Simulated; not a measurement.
Rows from a G0W0 calculation on HfS3 (layers cut from the bulk crystal) (G0W0 on PBEsol, plane waves, PAW; PAW set soft_1; 2×2×1 mesh, 195 empty bands, screening to 27 eV, PAW set soft_1 files), in eV. Spin-orbit coupling is left out.

| row | k | band | start | Σx | Σc at the solution | Vxc |
| --- | --- | --- | --- | --- | --- | --- |
| A | Γ | c1 | -4.963 | -9.175 | -4.050 | -14.110 |
| B | Γ | c2 | -4.155 | -9.764 | -4.350 | -15.092 |
| C | Γ | v1 | -5.861 | -19.241 | 3.013 | -16.464 |
| D | Γ | v2 | -5.921 | -18.787 | 2.587 | -16.426 |

Work out each quasiparticle level and how far it moved.

The quasiparticle equation reads E = start + Σx + Σc(E) − Vxc.

| row | E (eV) | shift (eV) |
| --- | --- | --- |
| A | -4.077 | +0.886 |
| B | -3.176 | +0.978 |
| C | -5.624 | +0.237 |
| D | -5.694 | +0.227 |

The gap over the computed points goes from 0.90 eV to 1.55 eV.

Limits: not at the basis limit; coarse mesh for a sheet; no spin-orbit coupling.

Measured cost: 14 s on 4 threads of Intel Xeon 6975P-C (Granite Rapids), shared host (G0W0, PBEsol, HfS3, 8 atoms, k-mesh 2×2×1, cutoff 420 eV, 195 empty bands, screening cutoff 27 eV, contour deformation).

[Runs of the session that timed out or met a known fault of the program may be left out.]

[Cells called generated may have been cut or substituted from an entry of the Crystallography Open Database or the Materials Project.]

[Hosts, paths, dates, database ids (printed as entryN), source tags and the programs' standing remarks are cut or masked in the printed files.]
